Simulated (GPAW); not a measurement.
# How little is enough? Convergence of the optics of SiC (Moissanite 3C)

Which mesh, basis and number of bands does the spectrum of SiC (Moissanite 3C) need?

Program: GPAW 26.7.0. Level of theory: DFT, PBE, plane-wave PAW (GPAW data sets), scalar-relativistic, RPA, optical limit. Results are calculated unless marked as measured.

## (1) Set-up

Symmetry: F-43m, No. 216, cubic system. Conventional cell: a = 4.358 Å, b = 4.358 Å, c = 4.358 Å, α = 90.00°, β = 90.00°, γ = 90.00°. Nearest to Si lie 4 C at 1.89 Å. Nearest to C lie 4 Si at 1.89 Å. Farther neighbours are not listed.

## (2) Ground state

The self-consistent density comes first; it also tells whether there is a gap, which decides the occupations and the need for a Drude term.

File gs.py:

```python
from ase import Atoms
from ase.dft.bandgap import bandgap
from gpaw import GPAW, PW, FermiDirac

atoms = Atoms(['Si', 'C'],
              cell=[[0.000000000000, 2.179000000000, 2.179000000000],
                    [2.179000000000, 0.000000000000, 2.179000000000],
                    [2.179000000000, 2.179000000000, 0.000000000000]],
              scaled_positions=[[0.000000000000, 0.000000000000, 0.000000000000],
                                [0.750000000000, 0.750000000000, 0.750000000000]],
              pbc=[True, True, True])
atoms.calc = GPAW(mode=PW(500), xc='PBE', kpts={'size': (9, 9, 9), 'gamma': True},
                  occupations=FermiDirac(0.05), maxiter=150, txt='gs.txt')
print('energy (eV)', atoms.get_potential_energy())
print('Fermi level (eV)', atoms.calc.get_fermi_level())
print('valence electrons', atoms.calc.get_number_of_electrons())
print('gap (eV)', bandgap(atoms.calc, output=None)[0])
print('direct gap (eV)', bandgap(atoms.calc, direct=True, output=None)[0])
atoms.calc.write('gs.gpw')
```

Launch:

```sh
$ OMP_NUM_THREADS=1 python gs.py
```

Numbers of over 12 decimals in the logs are rounded to 6 here.

Log:

```text
__  _  _
 | _ |_)|_||  |
 |__||  | ||/\| - 26.7.0

Versions:
  Python: 3.12.14
  ASE:    3.29.0
  Numpy:  2.5.5
  Scipy:  1.18.1
  Libxc:  7.0.0

Input parameters:
  mode=PW(ecut=500.0),
  kpts=MonkhorstPack(size=(9, 9, 9), gamma=True),
  maxiter=150,
  occupations=Occupations(name='fermi-dirac', width=0.05, fixmagmom=False),
  xc=XC(name='PBE')

Diagonalizing LCAO Hamiltonian
Converting LCAO to pw mode

[...]
|          6 |        15.551 |     0.000 |
|          7 |        15.551 |     0.000 |

Gap: 1.496 eV
Transition (v -> c):
  (s=0, k=0, n=3, [0.00, 0.00, 0.00]) -> (s=0, k=30, n=4, [0.44, 0.44, 0.00])
Direct/indirect transitions are different
Direct gap: 4.622 eV
Transition at: (s=0, k=30, n=3, [0.44, 0.44, 0.00])

--- standard output ---
energy (eV) -14.966462
Fermi level (eV) 8.993398
valence electrons 8.0
gap (eV) 1.495575
direct gap (eV) 4.621724
[key lines of the parts left out:]
Converged in 8 steps
Free energy:     -14.966462
dipole moment: (-8.038476, -8.038476, -8.038476)  # |e|*Ang
```

The job ended after 5.5 s (1 thread of Arm Neoverse N1, shared host; peak memory 0.12 GiB).

There is a gap, 1.50 eV on this mesh (points off the mesh can give less), so no carriers' term is needed.

## (3) Bands for the response

At the fixed density, many empty bands are solved on the mesh of the response, since the spectrum sums over them.

File nscf.py:

```python
from ase.dft.bandgap import bandgap
from gpaw import GPAW, FermiDirac

calc = GPAW('gs.gpw').fixed_density(kpts={'size': (14, 14, 14), 'gamma': True}, nbands=29, convergence={'bands': 23},
                                    occupations=FermiDirac(0.001), txt='nscf.txt')
print('gap (eV)', bandgap(calc, output=None)[0])
print('direct gap (eV)', bandgap(calc, direct=True, output=None)[0])
print('top band over the Fermi level (eV)', min(calc.get_eigenvalues(kpt=k)[22] for k in range(len(calc.get_ibz_k_points()))) - calc.get_fermi_level())
calc.write('full.gpw', mode='all')
```

Launch:

```sh
$ OMP_NUM_THREADS=1 python nscf.py
```

Log:

```text
Diagonalizing LCAO Hamiltonian
Converting LCAO to pw mode
convergence criteria:
- Maximum integral of absolute [eigenst]ate change: 4e-08 eV^2 / valence electron
maximum number of iterations: 150

SCF iterations
|iter     |      energy | eigst |  dens |
|iter:   1||             | +3.39 |       |
|iter:   2||             | +1.62 |       |
|iter:   3||             | -0.68 |       |
|iter:   4||             | -2.32 |       |
|iter:   5||             | -4.19 |       |
|iter:   6||             | -5.70 |       |
|iter:   7||             | -7.04 |       |
|iter:   8||             | -7.91c|       |
SCF steps: 8
  __  _  _
 | _ |_)|_||  |
 |__||  | ||/\| - 26.7.0

Versions:
  Python: 3.12.14
  ASE:    3.29.0
  Numpy:  2.5.5
  Scipy:  1.18.1
  Libxc:  7.0.0

Input parameters:
  mode=PW(ecut=500.0),
  convergence={'bands': 23},
  gpts=array([16, 16, 16]),
  kpts=MonkhorstPack(size=(14, 14, 14), gamma=True),
  maxiter=150,
  nbands=29,
  occupations=Occupations(name='fermi-dirac', width=0.001, fixmagmom=False),
  parallel={},
  xc=XC(name='PBE')

--- standard output ---
gap (eV) 1.349905
direct gap (eV) 4.542037
top band over the Fermi level (eV) 39.896535
```

It took 34 s on 1 thread; peak memory 0.16 GiB.

## (4) Dielectric function, RPA

Local fields let the induced charge screen the field inside the cell, which as a rule lowers ε, most along directions where the density is uneven.

File df.py:

```python
from gpaw.response.df import DielectricFunction

df = DielectricFunction('full.gpw', frequencies={'type': 'nonlinear', 'domega0': 0.03, 'omega2': 8},
                        ecut=60,
                        eta=0.15,
                        nbands=23,
                        txt='df.txt')
for direction in ['x']:
    df.get_dielectric_function(xc='RPA', direction=direction, filename=f'df_{direction}.csv')
```

Launch:

```sh
$ OMP_NUM_THREADS=1 python df.py
```

Log:

```text
Using integrator: PointIntegrator
NonLinearFrequencyDescriptor(from 0.000 to 61.537 eV, 491 points)
Nonperiodic BCs:  [False False False]
Using integrator: PointIntegrator
NonLinearFrequencyDescriptor(from 0.000 to 61.537 eV, 491 points)
Nonperiodic BCs:  [False False False]

Calculating chi0 body with:
    Ground state adapter containing:
    Number of spins: 1
    Number of kpoints: 2744
    Number of irreducible kpoints: 104
    Number of completely occupied states: 4
    Number of partially occupied states: 4

    Linear response parametrization:
    q_c: [0.0, 0.0, 0.0]
[...]
Calculating chi0 optical extensions with:
    Ground state adapter containing:
    Number of spins: 1
    Number of kpoints: 2744
    Number of irreducible kpoints: 104
    Number of completely occupied states: 4
    Number of partially occupied states: 4

    Linear response parametrization:
    Number of frequency points: 491
    Planewave cutoff: 60.0
    Number of bands: 23
    Number of planewaves: 15
    Broadening (eta): 0.15
Integrating chi0 head and wings.

Symmetries of q_c:
    Direct symmetries (Uq -> q): 24
    Indirect symmetries (TUq -> q): 24
In total 48 allowed symmetries.

104 groups of equivalent kpoints. 96.209913% reduction.

Integral kind: spectral function wings
```

The job ended after 6 s (1 thread; peak memory 0.2 GiB).

The Im ε, E ∥ x has structure finer than the step of the table below, so its rows give means over 0.5 eV, whole bins alone (the curve runs from 0 to 15.0 eV). Peaks (eV: height): 6.82: 21.9, 8.33: 13.9.

Values under the direct gap are tails of Lorentzian lines. Table of Im ε, E ∥ x by photon energy; means over each step:

photon energy (eV), Im ε, E ∥ x and a bar:
```
      0.5        0.0 
      1.0        0.0 
      1.5        0.1 
      2.0        0.1 
      2.5        0.1 
      3.0        0.2 
      3.5        0.2 
      4.0        0.4 #
      4.5        1.2 ##
      5.0        3.0 #####
      5.5        5.9 ##########
      6.0        9.0 ###############
      6.5       15.8 ##########################
      7.0       18.6 ##############################
      7.5        9.3 ###############
      8.0       10.9 ##################
      8.5       11.9 ###################
      9.0        8.1 #############
      9.5        6.9 ###########
     10.0        6.3 ##########
     10.5        5.2 ########
     11.0        3.8 ######
     11.5        2.7 ####
     12.0        2.5 ####
     12.5        3.0 #####
     13.0        2.1 ###
     13.5        1.8 ###
     14.0        1.5 ##
     14.5        1.4 ##
```

## (5) K-mesh of the sum at mesh points

A plain sum over mesh points converges slowly, because sharp features of the joint density of states are sampled at few places.

df.py, as its differences from that of step 4:

```diff
@@ -5,3 +5,3 @@
                         eta=0.15,
-                        nbands=23,
+                        nbands=17,
                         txt='df.txt')
```

Each run of this series follows a band step on its own mesh, and only the first axis is run.

| k-mesh of the sum at mesh points | electronic dielectric constant ε∞, mean over x, y and z (by symmetry where fewer were run) | against the last (%) | curve against the last (%) | time | memory (GiB) |
| --- | --- | --- | --- | --- | --- |
| 5×5×5 | 7.846 | +16.67 | 56.8 | 6.3 s | 0.19 |
| 7×7×7 | 7.002 | +4.12 | 23.3 | 8.9 s | 0.19 |
| 9×9×9 | 6.789 | +0.95 | 17.9 | 13 s | 0.19 |
| 14×14×14 | 6.725 | +0.00 | 0.0 | 40 s | 0.2 |

The curve's departure is the area between Im ε of a run and of the last, over the area under the last, as far as both reach. Times are for 1 thread of Arm Neoverse N1, shared host, the bands' step included.

The Im ε has structure finer than the step of the table below, so its rows give means over 0.5 eV, whole bins alone (the curve runs from 0 to 15.0 eV). Peaks (eV: height): 5×5×5 5.51: 15.1, 6.44: 50.8, 8.52: 17.8; 9×9×9 6.99: 20.7, 9.09: 12.8; 14×14×14 6.82: 21.9, 8.33: 13.9.

The runs together. Table of Im ε by photon energy; means over each step:

| photon energy (eV) | 5×5×5 | 9×9×9 | 14×14×14 |
| --- | --- | --- | --- |
| 0.5 | 0.0228 | 0.0168 | 0.0162 |
| 1.0 | 0.0474 | 0.0349 | 0.0336 |
| 1.5 | 0.0763 | 0.0557 | 0.0536 |
| 2.0 | 0.113 | 0.0815 | 0.0781 |
| 2.5 | 0.164 | 0.116 | 0.111 |
| 3.0 | 0.243 | 0.168 | 0.158 |
| 3.5 | 0.386 | 0.257 | 0.236 |
| 4.0 | 0.743 | 0.473 | 0.407 |
| 4.5 | 3.27 | 1.73 | 1.25 |
| 5.0 | 6.54 | 3.79 | 3.00 |
| 5.5 | 10.5 | 6.31 | 5.90 |
| 6.0 | 10.6 | 9.58 | 9.05 |
| 6.5 | 37.6 | 14.9 | 15.8 |
| 7.0 | 11.5 | 17.1 | 18.6 |
| 7.5 | 7.81 | 11.0 | 9.34 |
| 8.0 | 4.93 | 7.94 | 10.9 |
| 8.5 | 14.0 | 11.0 | 11.9 |
| 9.0 | 5.04 | 11.5 | 8.12 |
| 9.5 | 4.63 | 7.63 | 6.94 |
| 10.0 | 4.56 | 6.95 | 6.34 |
| 10.5 | 2.83 | 4.12 | 5.23 |
| 11.0 | 2.36 | 3.13 | 3.76 |
| 11.5 | 2.40 | 2.32 | 2.67 |
| 12.0 | 6.26 | 2.35 | 2.54 |
| 12.5 | 4.90 | 2.85 | 2.98 |
| 13.0 | 3.47 | 2.84 | 2.10 |
| 13.5 | 3.56 | 2.01 | 1.85 |
| 14.0 | 1.06 | 1.65 | 1.51 |
| 14.5 | 0.742 | 1.58 | 1.41 |

From 9×9×9 on, the result stays within 1 % of the last run, at 33 % of its time. The curve still moves by 18 % between the last two runs.

## (6) Number of bands

Each empty band adds transitions at higher energy and a little to the static response.

df.py, as its differences from that of step 5:

```diff
@@ -5,3 +5,3 @@
                         eta=0.15,
-                        nbands=17,
+                        nbands=6,
                         txt='df.txt')
```

The other runs of the series differ from it in this setting alone.

| number of bands | electronic dielectric constant ε∞, mean over x, y and z (by symmetry where fewer were run) | against the last (%) | time | memory (GiB) |
| --- | --- | --- | --- | --- |
| 6 bands | 5.957 | -11.43 | 38 s | 0.19 |
| 7 bands | 6.402 | -4.82 | 38 s | 0.19 |
| 10 bands | 6.69 | -0.53 | 38 s | 0.19 |
| 15 bands | 6.715 | -0.15 | 39 s | 0.2 |
| 23 bands | 6.725 | +0.00 | 40 s | 0.2 |

Times are for 1 thread of Arm Neoverse N1, shared host, the bands' step included.

The runs together. Im ε against photon energy; read off at these points:

| photon energy (eV) | 6 bands | 10 bands | 23 bands |
| --- | --- | --- | --- |
| 0.0 | 0 | 0 | 0 |
| 0.2 | 0.00607 | 0.00638 | 0.00641 |
| 0.4 | 0.0122 | 0.0128 | 0.0129 |
| 0.6 | 0.0185 | 0.0194 | 0.0195 |
| 0.8 | 0.0250 | 0.0262 | 0.0264 |
| 1.0 | 0.0318 | 0.0333 | 0.0335 |
| 1.2 | 0.0389 | 0.0409 | 0.0411 |
| 1.4 | 0.0466 | 0.0489 | 0.0491 |
| 1.6 | 0.0549 | 0.0575 | 0.0578 |
| 1.8 | 0.0640 | 0.0669 | 0.0673 |
| 2.0 | 0.0740 | 0.0773 | 0.0778 |
| 2.2 | 0.0852 | 0.0890 | 0.0894 |
| 2.4 | 0.0980 | 0.102 | 0.103 |
| 2.6 | 0.113 | 0.117 | 0.118 |
| 2.8 | 0.130 | 0.135 | 0.136 |
| 3.0 | 0.150 | 0.156 | 0.157 |
| 3.2 | 0.175 | 0.181 | 0.182 |
| 3.4 | 0.206 | 0.212 | 0.214 |
| 3.6 | 0.246 | 0.253 | 0.254 |
| 3.8 | 0.300 | 0.308 | 0.310 |
| 4.0 | 0.380 | 0.389 | 0.392 |
| 4.2 | 0.517 | 0.527 | 0.531 |
| 4.4 | 0.836 | 0.848 | 0.855 |
| 4.6 | 1.53 | 1.55 | 1.57 |
| 4.8 | 2.34 | 2.36 | 2.38 |
| 5.0 | 2.84 | 2.86 | 2.89 |
| 5.2 | 3.72 | 3.74 | 3.78 |
| 5.4 | 4.82 | 4.84 | 4.89 |
| 5.6 | 6.90 | 6.91 | 6.98 |
| 5.8 | 7.49 | 7.47 | 7.54 |
| 6.0 | 8.51 | 8.48 | 8.57 |
| 6.2 | 11.4 | 11.3 | 11.4 |
| 6.4 | 13.8 | 13.7 | 13.8 |
| 6.6 | 17.2 | 17.1 | 17.2 |
| 6.8 | 21.9 | 21.7 | 21.8 |

From 10 bands on, the result stays within 1 % of the last run, at 95 % of its time.

## (7) Local-field cutoff

This series holds local fields. The dielectric matrix grows with this cutoff, and its cost grows faster.

File df.py:

```python
from gpaw.response.df import DielectricFunction

df = DielectricFunction('full.gpw', frequencies={'type': 'nonlinear', 'domega0': 0.03, 'omega2': 8},
                        ecut=10,
                        eta=0.15,
                        nbands=23,
                        txt='df.txt')
for direction in ['x']:
    df.get_dielectric_function(xc='RPA', direction=direction, filename=f'df_{direction}.csv')
```

The other runs of the series differ from it in this setting alone.

| local-field cutoff | electronic dielectric constant ε∞, mean over x, y and z (by symmetry where fewer were run) | against the last (%) | main peak (eV) | curve against the last (%) | time | memory (GiB) |
| --- | --- | --- | --- | --- | --- | --- |
| 10 eV | 7.118 | +9.32 | 6.80 | 13.5 | 40 s | 0.19 |
| 20 eV | 7.118 | +9.32 | 6.80 | 13.5 | 40 s | 0.2 |
| 40 eV | 6.725 | +3.29 | 6.80 | 5.9 | 40 s | 0.2 |
| 60 eV | 6.725 | +3.29 | 6.80 | 5.9 | 40 s | 0.2 |
| 100 eV | 6.513 | +0.04 | 6.84 | 0.0 | 41 s | 0.27 |
| 150 eV | 6.511 | +0.00 | 6.84 | 0.0 | 42 s | 0.29 |

Times are for 1 thread of Arm Neoverse N1, shared host, the bands' step included.

The Im ε has structure finer than the step of the table below, so its rows give means over 0.5 eV, whole bins alone (the curve runs from 0 to 15.0 eV). Peaks (eV: height): 10 eV 6.82: 23.4, 8.27: 16.1; 60 eV 6.82: 21.9, 8.33: 13.9; 150 eV 6.82: 20.0, 8.33: 13.9.

The runs together. Table of Im ε by photon energy; means over each step:

| photon energy (eV) | 10 eV | 60 eV | 150 eV |
| --- | --- | --- | --- |
| 0.5 | 0.0177 | 0.0162 | 0.0152 |
| 1.0 | 0.0366 | 0.0336 | 0.0315 |
| 1.5 | 0.0584 | 0.0536 | 0.0501 |
| 2.0 | 0.0851 | 0.0781 | 0.0729 |
| 2.5 | 0.121 | 0.111 | 0.103 |
| 3.0 | 0.172 | 0.158 | 0.147 |
| 3.5 | 0.258 | 0.236 | 0.218 |
| 4.0 | 0.447 | 0.407 | 0.375 |
| 4.5 | 1.37 | 1.25 | 1.15 |
| 5.0 | 3.33 | 3.00 | 2.74 |
| 5.5 | 6.59 | 5.90 | 5.31 |
| 6.0 | 10.1 | 9.05 | 8.02 |
| 6.5 | 17.1 | 15.8 | 13.6 |
| 7.0 | 19.7 | 18.6 | 17.9 |
| 7.5 | 10.2 | 9.34 | 9.23 |
| 8.0 | 12.9 | 10.9 | 10.5 |
| 8.5 | 13.2 | 11.9 | 12.2 |
| 9.0 | 9.09 | 8.12 | 8.32 |
| 9.5 | 7.05 | 6.94 | 7.10 |
| 10.0 | 6.47 | 6.34 | 6.44 |
| 10.5 | 5.10 | 5.23 | 5.50 |
| 11.0 | 3.49 | 3.76 | 4.00 |
| 11.5 | 2.55 | 2.67 | 2.78 |
| 12.0 | 2.60 | 2.54 | 2.61 |
| 12.5 | 2.78 | 2.98 | 3.09 |
| 13.0 | 1.94 | 2.10 | 2.23 |
| 13.5 | 1.69 | 1.85 | 1.92 |
| 14.0 | 1.37 | 1.51 | 1.57 |
| 14.5 | 1.31 | 1.41 | 1.46 |

From 100 eV on, the result stays within 1 % of the last run, at 99 % of its time. The whole curve is within 5 % from 100 eV on. The first 2 runs hold no local fields at all, since the cutoff lies under the shortest reciprocal vector.

## (8) What came out

```json
{
  "k-mesh of the sum at mesh points": "9×9×9 (6.789, 13 s)",
  "number of bands": "10 bands (6.690, 38 s)",
  "local-field cutoff": "100 eV (6.513, 41 s)"
}
```

**Reading.** Settings that hold the static response within 1 %: k-mesh of the sum at mesh points: 9×9×9; number of bands: 10 bands; local-field cutoff: 100 eV. The static response is most sensitive to the k-mesh of the sum at mesh points, where the cheapest run is off by 16.7 %. For the whole curve within 5 %: local-field cutoff: 100 eV. Converging each setting alone doesn't prove that they hold together. Convergence concerns the numerics only. Excitons and phonon-assisted transitions are missing; PBE gaps are as a rule too small, which pulls the onset down and ε∞ up. The sum runs over mesh points, so small or evenly spaced maxima can still be ripples of the mesh.

[Machine, clock and banner lines and Python warnings are left out of the logs.]

[Logs are printed without paths, hosts, clocks, repeated set-up lines and the standing remarks that a program may print on its own settings, such as how far it seeks lower states.]

[Hosts, paths, dates, database ids (printed as entryN), source tags and the programs' standing remarks are cut or masked in the printed files.]
